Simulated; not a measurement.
# Magnetic state of CeB2C2 from several starts, part 2 of 3

Aim: find out whether CeB2C2 carries moments, and which collinear order costs least.

Plane-wave spin-polarised DFT; first run at PBE with U = 6 eV on Ce f; each input names its own settings.

So far, largest site moment (μB): step 2 (start 1: ferro ++) 0.973.

In doubt: a part-filled 4f shell, where there is one, can sit in one of many states, so energies may not be the lowest and differences between runs may mislead.

**3. Order 2, typed as antiferro +−**

Level of this step: PBE with U = 6 eV on Ce f; plane-wave spin-polarised DFT, collinear, default PAW files, self-consistent single point.

Now an order with opposed moments, at the same cutoff and smearing.

The shells start from the occupation matrices of the lowest run so far, in the hope that the orders share one orbital state.

Input file input.yaml:

```yaml
crystal:
  lattice:
    - [5.3958, 0.0, 0.0]
    - [0.0, 5.3958, 0.0]
    - [0.0, 0.0, 3.8442]
  atoms:
    - { symbol: Ce, position: [0.0, 0.0, 0.0], spin: 1.0 }
    - { symbol: Ce, position: [0.5, 0.5, 0.0], spin: -1.0 }
    - { symbol: B, position: [0.361, 0.861, 0.5] }
    - { symbol: B, position: [0.139, 0.361, 0.5] }
    - { symbol: B, position: [0.639, 0.139, 0.5] }
    - { symbol: B, position: [0.861, 0.639, 0.5] }
    - { symbol: C, position: [0.16, 0.66, 0.5] }
    - { symbol: C, position: [0.34, 0.16, 0.5] }
    - { symbol: C, position: [0.84, 0.34, 0.5] }
    - { symbol: C, position: [0.66, 0.84, 0.5] }
magnetization:
  spin_polarized: true
kpoints:
  mp_grid: { grid: [6, 6, 10] }
hamiltonian:
  xc: pbe
  hubbard:
    occupation_matrices:
      a0_more:
        matrix:
          - [0.5624, 0.0063, -0.0817, 0.0274, -0.0145, 0.1566, 0.4529]
          - [0.0063, 0.0062, -0.001, 0.0005, 0.0003, 0.0018, 0.0059]
          - [-0.0817, -0.001, 0.0181, -0.0037, 0.002, -0.0223, -0.0666]
          - [0.0274, 0.0005, -0.0037, 0.0169, 0.0026, 0.0077, 0.0224]
          - [-0.0145, 0.0003, 0.002, 0.0026, 0.0192, -0.0041, -0.0119]
          - [0.1566, 0.0018, -0.0223, 0.0077, -0.0041, 0.0487, 0.1278]
          - [0.4529, 0.0059, -0.0666, 0.0224, -0.0119, 0.1278, 0.3739]
      a0_less:
        matrix:
          - [0.0045, 0.0, 0.0, 0.0, 0.0, -0.0001, -0.0003]
          - [0.0, 0.0055, 0.0, 0.0, 0.0, 0.0, 0.0006]
          - [0.0, 0.0, 0.0056, -0.0001, 0.0, 0.0007, 0.0001]
          - [0.0, 0.0, -0.0001, 0.0137, 0.003, 0.0, -0.0001]
          - [0.0, 0.0, 0.0, 0.003, 0.0168, 0.0, 0.0]
          - [-0.0001, 0.0, 0.0007, 0.0, 0.0, 0.004, -0.0001]
          - [-0.0003, 0.0006, 0.0001, -0.0001, 0.0, -0.0001, 0.0039]
      a1_more:
        matrix:
          - [0.5624, -0.0817, 0.0063, -0.0274, -0.0145, -0.4529, -0.1566]
          - [-0.0817, 0.0181, -0.001, 0.0037, 0.002, 0.0666, 0.0223]
          - [0.0063, -0.001, 0.0062, -0.0005, 0.0003, -0.0059, -0.0018]
          - [-0.0274, 0.0037, -0.0005, 0.0169, -0.0026, 0.0224, 0.0077]
          - [-0.0145, 0.002, 0.0003, -0.0026, 0.0192, 0.0119, 0.0041]
          - [-0.4529, 0.0666, -0.0059, 0.0224, 0.0119, 0.3739, 0.1278]
          - [-0.1566, 0.0223, -0.0018, 0.0077, 0.0041, 0.1278, 0.0487]
      a1_less:
        matrix:
          - [0.0045, 0.0, 0.0, 0.0, 0.0, 0.0003, 0.0001]
          - [0.0, 0.0056, 0.0, 0.0001, 0.0, -0.0001, -0.0007]
          - [0.0, 0.0, 0.0055, 0.0, 0.0, -0.0006, 0.0]
          - [0.0, 0.0001, 0.0, 0.0137, -0.003, -0.0001, 0.0]
          - [0.0, 0.0, 0.0, -0.003, 0.0168, 0.0, 0.0]
          - [0.0003, -0.0001, -0.0006, -0.0001, 0.0, 0.0039, -0.0001]
          - [0.0001, -0.0007, 0.0, 0.0, 0.0, -0.0001, 0.004]
    sites:
      - { site: 0, l: f, u_eff: 6.0, starting_ns: [{ spin: up, occupation_matrix: a0_more }, { spin: down, occupation_matrix: a0_less }] }
      - { site: 1, l: f, u_eff: 6.0, starting_ns: [{ spin: up, occupation_matrix: a1_less }, { spin: down, occupation_matrix: a1_more }] }
scf:
  occupations: { method: fermi_dirac, width: 0.1 }
  lower_state_search: "off"
checkpoint:
  write: ground.run
  compress: false
  write_wavefunctions: false
  write_every: 100000
```

Launch:

```sh
dft run input.yaml --threads 4 --pin off --max-ram 15360MiB --backend cpu --events-out ev --progress --plain --runs-dir out
```

Numbers of over 12 decimals in the logs are rounded to 6 here.

Output:

```text
Warning: crystal.symmetry: narrowed to the stabiliser of the occupation matrices — unitary ops 8 → 2, anti-unitary 8 → 2; lowered by the specified shells (site 0, l: f), (site 1, l: f); largest admitted image defect 5.6e-16, smallest excluded 6.1e-1 — at a splitting's scale: the group the occupation matrices' own texture admits
[...]
band count auto-derived: 45, from the close of a first SCF at 37 (N_el = 52.0; filled up to band 26; 37 by the electrons, moments and atoms)
[...]
Crystal: 10 atoms, lattice volume = 111.923 Å³
Basis set: ecut = 420 eV, 2161 PW (Γ)
Bands: 37, of which v1, the nominal top of the filled ones, is band 26 counted from 1 (25 counted from 0)
Symmetry: 2 space group operations
k-points: 184 of 360
[...]
Starting moments: Σ|m| = 2 μB on 2 of 10 sites
[...]
SCF iter   1: F=—  HF=-14786.425920 eV  |F-HF|=—  |Δ(HF+E_count)|=         —  Δρ=8.82e-2 (↑8.82e-2 ↓8.82e-2)  dr2=2.90e1  dr2_m=5.23e-1  M=0.000 μB ∫|m|=0.928 μB  β_m=0.30  ethr=3.10e-3  ⟨swp⟩=7.3  Hψ=70930  notcnv=0  defer=109
[...]
SCF iter   5: F=—  HF=-14781.016787 eV  |F-HF|=—  |Δ(HF+E_count)|=   3.82e-2  Δρ=3.17e-3 (↑3.17e-3 ↓3.17e-3)  dr2=4.06e-2  dr2_m=1.03e-4  M=-0.000 μB ∫|m|=2.191 μB  β_m=0.30  ethr=4.00e-4  ⟨swp⟩=5.3  Hψ=30231  notcnv=0  defer=822
[...]
spin-set hold released at iteration 5 (site moments contracting): the magnetisation degrees of freedom join the quasi-Newton model from the next iteration; the mixer history was flushed
SCF iter   6: F=—  HF=-14781.047546 eV  |F-HF|=—  |Δ(HF+E_count)|=   3.08e-2  Δρ=2.48e-3 (↑2.48e-3 ↓2.48e-3)  dr2=2.80e-2  dr2_m=2.98e-5  M=0.000 μB ∫|m|=2.191 μB  β_m=0.65  ethr=7.81e-5  ⟨swp⟩=2.7  Hψ=15495  notcnv=0  defer=736
[...]
SCF iter  14: F=-14781.077350 eV  HF=-14781.077350 eV  |F-HF|=5.23e-8  |Δ(HF+E_count)|=   1.52e-6  Δρ=3.15e-6 (↑3.15e-6 ↓3.15e-6)  dr2=4.32e-8  dr2_m=1.95e-9  M=0.000 μB ∫|m|=2.189 μB  ethr=7.93e-11  ⟨swp⟩=7.4  Hψ=59522  notcnv=0
SCF 1, on 37 bands, converged in 14 iterations: F = -14781.077350 eV; the run's SCF on all bands comes behind
[...]
The result of the SCF on 37 bands, without forces or a stress, told ahead of the SCF on all bands, whose result is the run's:
SCF converged after 14 iterations
Magnetization: 0.0000 μB (26.0000 up, 26.0000 down)
Absolute magnetization: 2.1560 μB (∫|ρ↑−ρ↓|, with the PAW one-centre terms)
[...]
Per-site moments (μB) at R_I (Å): [(0.975258, 1.152453), (-0.975258, 1.152453), (-1.688119317828631e-8, 0.632690), (1.3299101468206929e-8, 0.632690), (-1.688119316521141e-8, 0.632690), (1.3299101455927458e-8, 0.632690), (3.0828368792072594e-8, 0.632690), (-1.273062916808258e-8, 0.632690), (3.082836880026538e-8, 0.632690), (-1.273062917711191e-8, 0.632690)]
Free energy (F): -14781.077350 eV
[...]
Internal energy: -14781.020465 eV  (E = F + TS)
E sigma→0 (E₀):  -14781.048907 eV
Entropy (-TS):   -0.056885 eV (-5.688 meV/atom)
Fermi energy:    12.982977 eV
[...]
--- Specified on-site occupations, and those of the state reported ---
  electrons in the specified blocks: 2.1988 specified, 2.1985 found
  site 0 (l=f) ↑: largest change of an orbital's occupation 0.0010; electrons 1.0454 specified, 1.0450 found; spectral distance 0.0003
  site 1 (l=f) ↓: largest change of an orbital's occupation 0.0010; electrons 1.0454 specified, 1.0450 found; spectral distance 0.0003
[...]
--- Band table (eV; the first three rows and the last of 368) ---
  k-point 0 ↑: bands = [... 22 lower, 10.7338, 11.1082, 11.1574, 11.9180, 13.4594, 13.7612, 14.3595, 14.3724, ... 7 higher]
  k-point 1 ↑: bands = [... 22 lower, 10.6758, 11.0905, 11.1306, 12.2752, 12.8839, 14.1068, 14.4640, 14.4750, ... 7 higher]
  k-point 2 ↑: bands = [... 22 lower, 10.7531, 11.0555, 11.0820, 11.8886, 13.0982, 14.7088, 14.7444, 15.1297, ... 7 higher]
  k-point 183 ↓: bands = [... 22 lower, 9.7658, 9.8297, 10.0199, 13.0285, 13.1398, 15.6084, 15.6361, 16.2117, ... 7 higher]
Bands: 45, of which v1, the nominal top of the filled ones, is band 26 counted from 1 (25 counted from 0)
[...]
Starting moments: Σ|m| = 2 μB on 2 of 10 sites; this step starts from the density that it was given
iter 1 solved again at ethr=7.72e-9 eV; its pass at ethr=3.10e-3 eV (dr2=4.01e-6 eV) is discarded
[...]
SCF iter   2: F=-14781.077350 eV  HF=-14781.077350 eV  |F-HF|=4.86e-8  |Δ(HF+E_count)|=   3.17e-8  Δρ=2.74e-6 (↑2.74e-6 ↓2.74e-6)  dr2=3.09e-8  dr2_m=1.82e-9  M=0.000 μB ∫|m|=2.189 μB  ethr=8.27e-11  ⟨swp⟩=7.7  Hψ=59969  notcnv=0
SCF 2 converged in 2 iterations: F = -14781.077350 eV  dr2 = 3.09e-8
SCF converged after 16 iterations (14 of them on 37 bands)
Magnetization: 0.0000 μB (26.0000 up, 26.0000 down)
Absolute magnetization: 2.1560 μB (∫|ρ↑−ρ↓|, with the PAW one-centre terms)
[...]
Per-site moments (μB) at R_I (Å): [(0.975257, 1.152453), (-0.975257, 1.152453), (-1.2700077004801324e-8, 0.632690), (1.0468332715658433e-8, 0.632690), (-1.2700076988685709e-8, 0.632690), (1.0468332696044867e-8, 0.632690), (2.617923669235306e-8, 0.632690), (-1.1266986062592515e-8, 0.632690), (2.6179236690603347e-8, 0.632690), (-1.1266986067087942e-8, 0.632690)]
Free energy (F): -14781.077350 eV
[...]
Internal energy: -14781.020465 eV  (E = F + TS)
E sigma→0 (E₀):  -14781.048907 eV
Entropy (-TS):   -0.056885 eV (-5.688 meV/atom)
Fermi energy:    12.982984 eV
[...]
--- Specified on-site occupations, and those of the state reported ---
  electrons in the specified blocks: 2.1988 specified, 2.1985 found
[...]
--- Band table (eV; the first three rows and the last of 368) ---
  k-point 0 ↑: bands = [... 22 lower, 10.7339, 11.1082, 11.1574, 11.9180, 13.4594, 13.7612, 14.3595, 14.3724, ... 15 higher]
  k-point 1 ↑: bands = [... 22 lower, 10.6758, 11.0905, 11.1306, 12.2752, 12.8839, 14.1068, 14.4640, 14.4750, ... 15 higher]
  k-point 2 ↑: bands = [... 22 lower, 10.7531, 11.0555, 11.0820, 11.8886, 13.0982, 14.7088, 14.7444, 15.1298, ... 15 higher]
  k-point 183 ↓: bands = [... 22 lower, 9.7658, 9.8297, 10.0199, 13.0285, 13.1398, 15.6084, 15.6361, 16.2117, ... 15 higher]
Occupation matrices written to <dir>
```

Wall time 83 s (4 threads of Arm Neoverse V1, shared host); peak memory 1.9 GiB; 5.5 min of CPU time.

Site moment by atom:

| atom | site moment (μB) |
| --- | --- |
| Ce1 | 0.975 |
| Ce2 | -0.975 |
| B3 | 0.000 |
| B4 | 0.000 |
| B5 | 0.000 |
| B6 | 0.000 |
| C7 | 0.000 |
| C8 | 0.000 |
| C9 | 0.000 |
| C10 | 0.000 |

The run ends antiferromagnetic, with moments up to 0.975 μB, 0.131 meV an atom below the first run in free energy.

**4. Start 3: antiferro q=(0,1/2,0) +−+−**

Wavevectors q are in fractions of the reciprocal vectors of the first cell as typed.

To compare like with like, the orbital state of the lowest run so far is carried over.

The cell is doubled to 20 atoms to hold this order.

Input file input.yaml:

```yaml
crystal:
  lattice:
    - [5.3958, 0.0, 0.0]
    - [0.0, 10.7916, 0.0]
    - [0.0, 0.0, 3.8442]
  atoms:
    - { symbol: Ce, position: [0.0, 0.0, 0.0], spin: 1.0 }
    - { symbol: Ce, position: [0.0, 0.5, 0.0], spin: -1.0 }
    - { symbol: Ce, position: [0.5, 0.25, 0.0], spin: 1.0 }
    - { symbol: Ce, position: [0.5, 0.75, 0.0], spin: -1.0 }
    - { symbol: B, position: [0.361, 0.4305, 0.5] }
    - { symbol: B, position: [0.361, 0.9305, 0.5] }
    - { symbol: B, position: [0.139, 0.1805, 0.5] }
    - { symbol: B, position: [0.139, 0.6805, 0.5] }
    - { symbol: B, position: [0.639, 0.0695, 0.5] }
    - { symbol: B, position: [0.639, 0.5695, 0.5] }
    - { symbol: B, position: [0.861, 0.3195, 0.5] }
    - { symbol: B, position: [0.861, 0.8195, 0.5] }
    - { symbol: C, position: [0.16, 0.33, 0.5] }
    - { symbol: C, position: [0.16, 0.83, 0.5] }
    - { symbol: C, position: [0.34, 0.08, 0.5] }
    - { symbol: C, position: [0.34, 0.58, 0.5] }
    - { symbol: C, position: [0.84, 0.17, 0.5] }
    - { symbol: C, position: [0.84, 0.67, 0.5] }
    - { symbol: C, position: [0.66, 0.42, 0.5] }
    - { symbol: C, position: [0.66, 0.92, 0.5] }
magnetization:
  spin_polarized: true
kpoints:
  mp_grid: { grid: [6, 3, 10] }
hamiltonian:
  xc: pbe
  hubbard:
    occupation_matrices:
      a0_more:
        matrix:
          - [0.5615, 0.0063, -0.0817, 0.0272, -0.0144, 0.1565, 0.4532]
          - [0.0063, 0.0061, -0.0009, 0.0005, 0.0003, 0.0017, 0.0059]
          - [-0.0817, -0.0009, 0.018, -0.0037, 0.002, -0.0223, -0.0666]
          - [0.0272, 0.0005, -0.0037, 0.017, 0.0025, 0.0077, 0.0223]
          - [-0.0144, 0.0003, 0.002, 0.0025, 0.0193, -0.0041, -0.0118]
          - [0.1565, 0.0017, -0.0223, 0.0077, -0.0041, 0.0485, 0.1279]
          - [0.4532, 0.0059, -0.0666, 0.0223, -0.0118, 0.1279, 0.3747]
      a0_less:
        matrix:
          - [0.0045, 0.0, 0.0, 0.0, 0.0, -0.0001, -0.0003]
          - [0.0, 0.0056, 0.0, 0.0, 0.0, 0.0, 0.0006]
          - [0.0, 0.0, 0.0057, 0.0, 0.0, 0.0007, 0.0]
          - [0.0, 0.0, 0.0, 0.0135, 0.003, 0.0, -0.0001]
          - [0.0, 0.0, 0.0, 0.003, 0.0167, 0.0, -0.0001]
          - [-0.0001, 0.0, 0.0007, 0.0, 0.0, 0.0042, 0.0]
          - [-0.0003, 0.0006, 0.0, -0.0001, -0.0001, 0.0, 0.004]
      a1_more:
        matrix:
          - [0.5615, -0.0817, 0.0063, -0.0272, -0.0144, -0.4532, -0.1565]
          - [-0.0817, 0.018, -0.0009, 0.0037, 0.002, 0.0666, 0.0223]
          - [0.0063, -0.0009, 0.0061, -0.0005, 0.0003, -0.0059, -0.0017]
          - [-0.0272, 0.0037, -0.0005, 0.017, -0.0025, 0.0223, 0.0077]
          - [-0.0144, 0.002, 0.0003, -0.0025, 0.0193, 0.0118, 0.0041]
          - [-0.4532, 0.0666, -0.0059, 0.0223, 0.0118, 0.3747, 0.1279]
          - [-0.1565, 0.0223, -0.0017, 0.0077, 0.0041, 0.1279, 0.0485]
      a1_less:
        matrix:
          - [0.0045, 0.0, 0.0, 0.0, 0.0, 0.0003, 0.0001]
          - [0.0, 0.0057, 0.0, 0.0, 0.0, 0.0, -0.0007]
          - [0.0, 0.0, 0.0056, 0.0, 0.0, -0.0006, 0.0]
          - [0.0, 0.0, 0.0, 0.0135, -0.003, -0.0001, 0.0]
          - [0.0, 0.0, 0.0, -0.003, 0.0167, 0.0001, 0.0]
          - [0.0003, 0.0, -0.0006, -0.0001, 0.0001, 0.004, 0.0]
          - [0.0001, -0.0007, 0.0, 0.0, 0.0, 0.0, 0.0042]
    sites:
      - { site: 0, l: f, u_eff: 6.0, starting_ns: [{ spin: up, occupation_matrix: a0_more }, { spin: down, occupation_matrix: a0_less }] }
      - { site: 1, l: f, u_eff: 6.0, starting_ns: [{ spin: up, occupation_matrix: a0_less }, { spin: down, occupation_matrix: a0_more }] }
      - { site: 2, l: f, u_eff: 6.0, starting_ns: [{ spin: up, occupation_matrix: a1_more }, { spin: down, occupation_matrix: a1_less }] }
      - { site: 3, l: f, u_eff: 6.0, starting_ns: [{ spin: up, occupation_matrix: a1_less }, { spin: down, occupation_matrix: a1_more }] }
scf:
  occupations: { method: fermi_dirac, width: 0.1 }
  lower_state_search: "off"
checkpoint:
  write: ground.run
  compress: false
  write_wavefunctions: false
  write_every: 100000
```

Output:

```text
[...]
Crystal: 20 atoms, lattice volume = 223.845 Å³
Basis set: ecut = 420 eV, 4375 PW (Γ)
Bands: 74, of which v1, the nominal top of the filled ones, is band 52 counted from 1 (51 counted from 0)
Symmetry: 1 space group operations
k-points: 92 of 180 (time reversal used)
[...]
Starting moments: Σ|m| = 4 μB on 4 of 20 sites
[...]
k-point 1 ↑: bands = [... 48 lower, 11.0995, 11.1237, 12.2719, 12.8838, 13.6502, 13.6638, 13.9213, 13.9519, ... 32 higher]
  k-point 2 ↑: bands = [... 48 lower, 11.0596, 11.0790, 11.8889, 13.0761, 13.1505, 13.2023, 14.2749, 14.3025, ... 32 higher]
  k-point 91 ↓: bands = [... 48 lower, 11.0330, 11.0579, 13.1418, 13.1546, 13.3988, 13.4086, 14.1814, 14.2119, ... 32 higher]
Occupation matrices written to <dir>
[key lines of the parts left out:]
SCF converged after 17 iterations (15 of them on 74 bands)
Magnetization: -0.0000 μB (52.0000 up, 52.0000 down)
Free energy (F): -29562.153997 eV
Fermi energy:    12.984015 eV
```

Wall time 5.8 min (4 threads); peak memory 3.5 GiB; 23 min of CPU time.

Site moment by atom:

```
atom  site moment (μB)
 Ce1             0.974
 Ce2            -0.974
 Ce3             0.975
 Ce4            -0.975
  B5            -0.001
  B6             0.001
  B7             0.000
  B8             0.000
  B9            -0.001
 B10             0.001
 B11             0.001
 B12            -0.001
 C13             0.001
 C14            -0.001
 C15            -0.005
 C16             0.005
 C17            -0.004
 C18             0.004
 C19            -0.001
 C20             0.001
```

The run ends antiferromagnetic, with moments up to 0.975 μB, 0.0962 meV an atom below the first run in free energy.

**5. Order 4, typed as antiferro q=(1/2,1/2,1/2) +−+−**

A self-consistent run from these starting moments shows which magnetic state they lead to.

To compare like with like, the orbital state of the lowest run so far is carried over.

The cell is doubled to 20 atoms to hold this order.

This run holds the same structure in another cell (a 5.396 → 10.792 Å, b 10.792 → 7.631 Å, c 3.844 → 6.625 Å, α 90.0 → 54.8°, β 90.0 → 35.5°, γ 90.0 → 45.0°).

input.yaml, the sections that differ from step 4:

```yaml
crystal:
  lattice:
    - [10.7916, 0.0, 0.0]
    - [5.3958, 5.3958, 0.0]
    - [5.3958, 0.0, 3.8442]
  atoms:
    - { symbol: Ce, position: [0.0, 0.0, 0.0], spin: 1.0 }
    - { symbol: Ce, position: [0.5, 0.0, 0.0], spin: -1.0 }
    - { symbol: Ce, position: [0.0, 0.5, 0.0], spin: 1.0 }
    - { symbol: Ce, position: [0.5, 0.5, 0.0], spin: -1.0 }
    - { symbol: B, position: [0.5, 0.861, 0.5] }
    - { symbol: B, position: [0.0, 0.861, 0.5] }
    - { symbol: B, position: [0.639, 0.361, 0.5] }
    - { symbol: B, position: [0.139, 0.361, 0.5] }
    - { symbol: B, position: [0.0, 0.139, 0.5] }
    - { symbol: B, position: [0.5, 0.139, 0.5] }
    - { symbol: B, position: [0.861, 0.639, 0.5] }
    - { symbol: B, position: [0.361, 0.639, 0.5] }
    - { symbol: C, position: [0.5, 0.66, 0.5] }
    - { symbol: C, position: [0.0, 0.66, 0.5] }
    - { symbol: C, position: [0.84, 0.16, 0.5] }
    - { symbol: C, position: [0.34, 0.16, 0.5] }
    - { symbol: C, position: [0.0, 0.34, 0.5] }
    - { symbol: C, position: [0.5, 0.34, 0.5] }
    - { symbol: C, position: [0.66, 0.84, 0.5] }
    - { symbol: C, position: [0.16, 0.84, 0.5] }
kpoints:
  mp_grid: { grid: [6, 6, 12] }
# magnetization, hamiltonian, scf, checkpoint: as in step 4
```

Output:

```text
[...]
Crystal: 20 atoms, lattice volume = 223.845 Å³
Basis set: ecut = 420 eV, 4345 PW (Γ)
Bands: 74, of which v1, the nominal top of the filled ones, is band 52 counted from 1 (51 counted from 0)
Symmetry: 4 space group operations
k-points: 134 of 432
[...]
Starting moments: Σ|m| = 4 μB on 4 of 20 sites
[...]
k-point 1 ↑: bands = [... 48 lower, 11.1031, 11.1270, 12.1710, 13.0466, 13.1921, 13.1921, 13.9703, 14.4360, ... 32 higher]
  k-point 2 ↑: bands = [... 48 lower, 11.0714, 11.0931, 12.2098, 12.7839, 13.4746, 13.4780, 14.6161, 14.6362, ... 32 higher]
  k-point 133 ↓: bands = [... 48 lower, 10.7620, 10.7620, 12.0231, 12.0231, 13.9346, 13.9346, 14.5004, 14.5004, ... 32 higher]
Occupation matrices written to <dir>
[key lines of the parts left out:]
SCF converged after 17 iterations (15 of them on 74 bands)
Magnetization: -0.0000 μB (52.0000 up, 52.0000 down)
Free energy (F): -29562.143060 eV
Fermi energy:    12.971204 eV
```

Run time: 5.9 min. Hardware: 4 threads; peak memory 4.7 GiB; 24 min of CPU time.

The run ends antiferromagnetic, with moments up to 0.967 μB, 0.451 meV an atom above the first run in free energy.

(Continued in part 3 of 3.)

[Logs and program files are shortened in this print: banners, set-up blocks, solver, clock and traceback lines can be left out without a mark of their own.]

[Logs are printed without paths, hosts, clocks, repeated set-up lines and the standing remarks that a program may print on its own settings, such as how far it seeks lower states.]

[Hosts, paths, dates, database ids (printed as entryN), source tags and the programs' standing remarks are cut or masked in the printed files.]

[Where a cell is said to come from a database of computed structures, the database is the Materials Project.]
